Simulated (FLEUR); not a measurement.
# HoSb: which magnetic order is lowest

Wanted: the moments of HoSb and the energy of each order that was tried.

Calculated with FLEUR MaX-R8.1; PBE with U = 6 eV on Ho f; all-electron FLAPW, Dirac cores, scalar-relativistic bands.

## (1) The structure

It takes space group Fm-3m (No. 225, cubic). Conventional cell: a = 6.130 Å, b = 6.130 Å, c = 6.130 Å, α = 90.00°, β = 90.00°, γ = 90.00°. Ho has 6 Sb at 3.06 Å nearest. Nearest to Sb lie 6 Ho at 3.06 Å. Farther neighbours are not listed.

## (2) Order 1, typed as ferro +

The parallel start comes first: it shows whether parallel moments hold. A Hubbard U acts on the open shell, since semilocal functionals spread its electrons too much.

The file n_mmp_mat seeds the f occupations with whole cubic orbitals by Hund's first rule, so that the U acts from the first pass. inpgen writes inp.xml from crystal.txt; cutoffs, mixing, functional, smearing and local orbitals are then set in the file. The k list default-1 (kpts.xml, not shown) is a Γ-centred 6×6×6 mesh; where the ranks do not divide the number of points, some are split in two of half the weight.

inp.xml reads:

```
<?xml version="1.0" encoding="UTF-8" standalone="no"?>
<fleurInput fleurInputVersion="0.39">
   <comment>
      HoSb
   </comment>
   <calculationSetup>
      <cutoffs Kmax="3.6" Gmax="10.8" GmaxXC="10.8" numbands="0"/>
      <scfLoop itmax="130" minDistance="0.0001" maxIterBroyd="15" imix="Anderson" alpha="0.05" precondParam="0.0" spinf="2.0" sdNocoIR="T"/>
      <coreElectrons ctail="T" frcor="F" kcrel="0" coretail_lmax="0"/>
      <xcFunctional name="pbe" relativisticCorrections="F"/>
      <magnetism jspins="2"/>
      <soc l_soc="F" theta="0.0" phi="0.0" spav="F"/>
      <expertModes spex="0" secvar="F"/>
      <geometryOptimization l_f="F" forcealpha="1.0" forcemix="BFGS" epsdisp="0.00001" epsforce="0.00001"/>
      <ldaU l_linMix="F" mixParam="0.05" spinf="1.0"/>
   </calculationSetup>
   <cell>
      <bzIntegration valenceElectrons="36.0" mode="hist" fermiSmearingEnergy="0.00293995">
         <kPointListSelection listName="default-1"/>
         <xi:include xmlns:xi="http://www.w3.org/2001/XInclude" href="kpts.xml"> </xi:include>
      </bzIntegration>
      <xi:include xmlns:xi="http://www.w3.org/2001/XInclude" href="sym.xml"> </xi:include>
      <bulkLattice scale="1.0">
         <bravaisMatrix>
            <row-1>    0.0000000000000000     5.7920105718989996     5.7920105718989996</row-1>
            <row-2>    5.7920105718989996     0.0000000000000000     5.7920105718989996</row-2>
            <row-3>    5.7920105718989996     5.7920105718989996     0.0000000000000000</row-3>
         </bravaisMatrix>
      </bulkLattice>
   </cell>
   <atomSpecies>
      <species name="Holmium (H4.000" element="Ho" atomicNumber="67">
         <mtSphere radius="2.8" gridPoints="925" logIncrement="0.014"/>
         <atomicCutoffs lmax="10" lnonsphr="8"/>
         <electronConfig flipSpins="F">
            <coreConfig>(1s1/2) (2s1/2) (2p1/2) (2p3/2) (3s1/2) (3p1/2) (3p3/2) (4s1/2) (3d3/2) (3d5/2) (4p1/2) (4p3/2) (4d3/2) (4d5/2)</coreConfig>
            <valenceConfig>(5s1/2) (5p1/2) (5p3/2) (6s1/2) (4f5/2) (4f7/2)</valenceConfig>
            <stateOccupation state="(4f5/2)" spinUp="3.0" spinDown="1.7142857142857"/>
            <stateOccupation state="(4f7/2)" spinUp="4.0" spinDown="2.2857142857143"/>
         </electronConfig>
         <energyParameters s="6" p="6" d="5" f="4"/>
         <ldaU l="3" U="6.0" J="0.0" l_amf="F"/>
         <lo type="SCLO" l="0" n="5" eDeriv="0"/>
         <lo type="SCLO" l="1" n="5" eDeriv="0"/>
      </species>
      <species name="Antimony (Sb)" element="Sb" atomicNumber="51">
         <mtSphere radius="2.8" gridPoints="925" logIncrement="0.014"/>
         <atomicCutoffs lmax="10" lnonsphr="8"/>
         <electronConfig flipSpins="F">
            <coreConfig>(1s1/2) (2s1/2) (2p1/2) (2p3/2) (3s1/2) (3p1/2) (3p3/2) (4s1/2) (3d3/2) (3d5/2) (4p1/2) (4p3/2)</coreConfig>
            <valenceConfig>(5s1/2) (4d3/2) (4d5/2) (5p1/2) (5p3/2)</valenceConfig>
            <stateOccupation state="(5p1/2)" spinUp="0.500000" spinDown="0.500000"/>
            <stateOccupation state="(5p3/2)" spinUp="1.000000" spinDown="1.000000"/>
         </electronConfig>
         <energyParameters s="5" p="5" d="5" f="4"/>
         <lo type="SCLO" l="2" n="4" eDeriv="0"/>
      </species>
   </atomSpecies>
   <atomGroups>
      <atomGroup species="Holmium (H4.000">
         <relPos label="                   1">.0000000000 .0000000000 .0000000000</relPos>
         <force calculate="T" relaxXYZ="TTT"/>
      </atomGroup>
      <atomGroup species="Antimony (Sb)">
         <relPos label="                   2">1.000/2.000 1.000/2.000 1.000/2.000</relPos>
         <force calculate="T" relaxXYZ="TTT"/>
      </atomGroup>
   </atomGroups>
   <output dos="F" band="F" slice="F">
      <bandDOS minEnergy="-.5*Htr" maxEnergy="0.5*Htr" sigma="0.015" storeEVData="T"/>
      <plotting iplot="0" polar="F">
         <plot TwoD="T" vec1="  1.0  0.0  0.0" vec2="  0.0  1.0  0.0" vec3="  0.0  0.0  1.0" zero="  0.0  0.0  0.0" file="plot"/>
      </plotting>
      <moessbauerParams electricFieldGradient="F" isomerShift="F" coreHyperfine="F" valenceHyperfine="F"/>
   </output>
</fleurInput>
```

crystal.txt reads:

```
HoSb
&input film=F cartesian=F /
0.00000000000  3.06500000000  3.06500000000
3.06500000000  0.00000000000  3.06500000000
3.06500000000  3.06500000000  0.00000000000
1.8897261246
1.0 1.0 1.0

2
67 0.00000000000  0.00000000000  0.00000000000 : 4.000
51 0.50000000000  0.50000000000  0.50000000000

&kpt div1=6 div2=6 div3=6 gamma=T /
```

Launch:

```console
> OMP_NUM_THREADS=1 inpgen -f crystal.txt > inpgen.log  # inp.xml is then edited as shown
> OMP_NUM_THREADS=1 mpirun -n 4 fleur_MPI > fleur.log
```

The program printed:

```text
Welcome to FLEUR        (www.flapw.de)
      MaX-Release 8.1          (www.max-centre.eu)

 ========== k-point set info ==========
 Selected k-point list: default-1
 k-point list type: mesh
 6 x 6 x 6
 Number of k points: 16

 ------------Calculation Setup---------------------------
 Number of MPI-tasks      :            4
 Number of PE/node        :            4
 Number of OMP-threads    :            1
 k-points in parallel     :            4
 pe's per k-point         :            1
 No of k-point loops      :            4
 Eigenvalue solver        :       lapack
 Number of basis functions:          351
 Approximate size of matrices (H+S) per k-point:         0.002 GB
 --------------------------------------------------------
 Iteration:     1   Distance:      46.31520497 me/bohr^3
 Iteration:     2   Distance:      43.20400162 me/bohr^3
 Iteration:     3   Distance:      40.07766531 me/bohr^3
 Iteration:     4   Distance:     101.47934416 me/bohr^3
 Iteration:     5   Distance:      26.54726390 me/bohr^3
 Iteration:     6   Distance:      36.87145717 me/bohr^3
 Iteration:     7   Distance:      14.86047093 me/bohr^3
 Iteration:     8   Distance:       3.89542388 me/bohr^3
 Invalid elements in DFT+U matrix after mixing:
 Reset of history
 Iteration:     9   Distance:       3.56713030 me/bohr^3
 Iteration:    10   Distance:       5.07412880 me/bohr^3
 Iteration:    11   Distance:       4.87470217 me/bohr^3
 Iteration:    12   Distance:       4.83993609 me/bohr^3
 Iteration:    13   Distance:       4.25260183 me/bohr^3
 Iteration:    14   Distance:       0.29982626 me/bohr^3
 Iteration:    15   Distance:       0.28063171 me/bohr^3
 Iteration:    16   Distance:       0.10951871 me/bohr^3
 Iteration:    17   Distance:       0.05530324 me/bohr^3
 Iteration:    18   Distance:       0.06179578 me/bohr^3
 Iteration:    19   Distance:       0.01620010 me/bohr^3
 Iteration:    20   Distance:       0.00701275 me/bohr^3
 Iteration:    21   Distance:       0.00540347 me/bohr^3
 Iteration:    22   Distance:       0.00140476 me/bohr^3
 Iteration:    23   Distance:       0.00088303 me/bohr^3
 Iteration:    24   Distance:       0.00009462 me/bohr^3

 ********************************************************************
 Run finished successfully
 Stop message:
   all done
 ********************************************************************

--- out.xml (last complete iteration) ---
<iteration numberForCurrentRun="   24" overallNumber="   24">
         [... left out ...]
         <bandgap value="0.0000000000" units="eV"/>
         <sumValenceSingleParticleEnergies value="-13.0246190509" units="Htr"/>
         <FermiEnergy value="0.2749924128" units="Htr"/>
         <valenceDensity>
            <mtCharges spin="1">
               <mtCharge atomType="1" total="11.5490959" s="1.0940676" p="3.0276836" d="0.4388525" f="6.9859044"/>
               <mtCharge atomType="2" total="6.9030392" s="0.7306877" p="1.1549367" d="5.0088769" f="0.0063554"/>
            </mtCharges>
            <mtCharges spin="2">
               <mtCharge atomType="1" total="7.5315655" s="1.0894422" p="3.0183168" d="0.3838088" f="3.0373684"/>
               <mtCharge atomType="2" total="6.9347032" s="0.7342115" p="1.1869366" d="5.0057960" f="0.0058157"/>
            </mtCharges>
            <spinDependentCharge spin="1" total="20.0025220" interstitial="1.5503869" mtSpheres="18.4521351"/>
            <spinDependentCharge spin="2" total="15.9974780" interstitial="1.5312093" mtSpheres="14.4662687"/>
            <totalCharge value="36.0000000000"/>
         </valenceDensity>
         [... left out ...]
         <allElectronCharges>
            <spinDependentCharge spin="1" total="61.0025220" interstitial="1.5505267" mtSpheres="59.4519953"/>
            <spinDependentCharge spin="2" total="56.9974780" interstitial="1.5313496" mtSpheres="55.4661284"/>
            <totalCharge value="117.9999999815"/>
         </allElectronCharges>
         <magneticMomentsInMTSpheres units="muBohr">
            <globalMagMoment atomType="1" vec="0.00000   0.00000   4.01753"/>
            <localMagMoment atomType="1" vec="0.00000   0.00000   4.01753"/>
            <globalMagMoment atomType="2" vec="0.00000   0.00000  -0.03166"/>
            <localMagMoment atomType="2" vec="0.00000   0.00000  -0.03166"/>
         </magneticMomentsInMTSpheres>
         <moessbauerParams unitsHFF="kG" unitsIS="e/bohr^3" unitsEFG="Htr/bohr^2">
         </moessbauerParams>
         <totalEnergy value="   -19112.2674145671" units="Htr">
            <sumOfEigenvalues value="   -11678.6300164891">
               <coreElectrons value="-11665.6053974382"/>
               <valenceElectrons value="-13.0246190509"/>
            </sumOfEigenvalues>
            <densityCoulombPotentialIntegral value="-31838.1506618525"/>
            <densityEffectivePotentialIntegral value="-32416.5006831038"/>
            <chargeDenXCDenIntegral value="-442.6409411444"/>
            <FockExchangeEnergyValence value="0.0000000000"/>
            <FockExchangeEnergyCore value="0.0000000000"/>
            <atomTypeDependentContributions atomType="1">
               <electronNucleiInteractionDifferentMTs value="15574.6166977436"/>
               <MadelungTerm value="-30.5755326957"/>
            </atomTypeDependentContributions>
            <atomTypeDependentContributions atomType="2">
               <electronNucleiInteractionDifferentMTs value="7866.4489803745"/>
               <MadelungTerm value="-17.8772744958"/>
            </atomTypeDependentContributions>
            <dftUCorrection value="-1.0966761982"/>
            <tkbTimesEntropy value="0.0002958812"/>
            <freeEnergy value="-19112.2677104483"/>
            <extrapolationTo0K value="-19112.2675625077"/>
         </totalEnergy>
         <ldaUDensityMatrix>
            <densityMatrixFor spin="1" atomType="1" uIndex="1" l="3" U="6.00000000" J="0.00000000">
               (+0.99843,+0.00000) (+0.00000,+0.00000) (+0.00000,+0.00000) (+0.00000,+0.00000) (+0.00099,+0.00000) (+0.00000,+0.00000) (+0.00000,+0.00000)
               (+0.00000,+0.00000) (+0.99702,+0.00000) (+0.00000,+0.00000) (+0.00000,+0.00000) (+0.00000,+0.00000) (+0.00014,+0.00000) (+0.00000,+0.00000)
               (+0.00000,+0.00000) (+0.00000,+0.00000) (+0.99792,+0.00000) (+0.00000,+0.00000) (+0.00000,+0.00000) (+0.00000,+0.00000) (+0.00099,+0.00000)
               (+0.00000,+0.00000) (+0.00000,+0.00000) (+0.00000,+0.00000) (+0.99919,+0.00000) (+0.00000,+0.00000) (+0.00000,+0.00000) (+0.00000,+0.00000)
               (+0.00099,+0.00000) (+0.00000,+0.00000) (+0.00000,+0.00000) (+0.00000,+0.00000) (+0.99792,+0.00000) (+0.00000,+0.00000) (+0.00000,+0.00000)
               (+0.00000,+0.00000) (+0.00014,+0.00000) (+0.00000,+0.00000) (+0.00000,+0.00000) (+0.00000,+0.00000) (+0.99702,+0.00000) (+0.00000,+0.00000)
               (+0.00000,+0.00000) (+0.00000,+0.00000) (+0.00099,+0.00000) (+0.00000,+0.00000) (+0.00000,+0.00000) (+0.00000,+0.00000) (+0.99843,+0.00000)
            </densityMatrixFor>
            <densityMatrixFor spin="2" atomType="1" uIndex="1" l="3" U="6.00000000" J="0.00000000">
               (+0.38373,+0.00000) (+0.00000,+0.00000) (+0.00000,+0.00000) (+0.00000,+0.00000) (-0.47408,+0.00000) (+0.00000,+0.00000) (+0.00000,+0.00000)
               (+0.00000,+0.00000) (+0.49814,+0.00000) (+0.00000,+0.00000) (+0.00000,+0.00000) (+0.00000,+0.00000) (+0.49763,+0.00000) (+0.00000,+0.00000)
               (+0.00000,+0.00000) (+0.00000,+0.00000) (+0.62855,+0.00000) (+0.00000,+0.00000) (+0.00000,+0.00000) (+0.00000,+0.00000) (-0.47408,+0.00000)
               (+0.00000,+0.00000) (+0.00000,+0.00000) (+0.00000,+0.00000) (+0.01651,+0.00000) (+0.00000,+0.00000) (+0.00000,+0.00000) (+0.00000,+0.00000)
               (-0.47408,+0.00000) (+0.00000,+0.00000) (+0.00000,+0.00000) (+0.00000,+0.00000) (+0.62855,+0.00000) (+0.00000,+0.00000) (+0.00000,+0.00000)
               (+0.00000,+0.00000) (+0.49763,+0.00000) (+0.00000,+0.00000) (+0.00000,+0.00000) (+0.00000,+0.00000) (+0.49814,+0.00000) (+0.00000,+0.00000)
               (+0.00000,+0.00000) (+0.00000,+0.00000) (-0.47408,+0.00000) (+0.00000,+0.00000) (+0.00000,+0.00000) (+0.00000,+0.00000) (+0.38373,+0.00000)
            </densityMatrixFor>
         </ldaUDensityMatrix>
         <ldaUDensityMatrixConvergence>
            <distance spin="1" distance="0.000000"/>
            <distance spin="2" distance="0.000007"/>
         </ldaUDensityMatrixConvergence>
         <densityConvergence units="me/bohr^3">
            <chargeDensity spin="1" distance="0.0000111716"/>
            <chargeDensity spin="2" distance="0.0000900015"/>
            <overallChargeDensity distance="0.0000865838"/>
            <spinDensity distance="0.0000946224"/>
         </densityConvergence>
      </iteration>
```

Elapsed: 22 s, on 4 MPI ranks of Intel Xeon 6975P-C (Granite Rapids), shared host; peak memory 0.28 GiB.

Numbers from this step:

```
free energy                                                       : -520071.2987 eV
program's band gap on this mesh (in a metal only a level spacing) : 0 eV
magnetization                                                     : 4.005 μB
final state                                                       : ferromagnetic
largest moment                                                    : 4.018 μB
```

After 24 cycles the largest moment stands at 4.02 μB.

(Continued in part 2 of 3.)

[Logs and program files are shortened in this print: banners, set-up blocks, solver, clock and traceback lines can be left out without a mark of their own.]

[Logs are printed without paths, hosts, clocks, repeated set-up lines and the standing remarks that a program may print on its own settings, such as how far it seeks lower states.]

[Hosts, paths, dates, database ids (printed as entryN), source tags and the programs' standing remarks are cut or masked in the printed files.]

[Where a cell is said to come from a database of computed structures, the database is the Materials Project.]
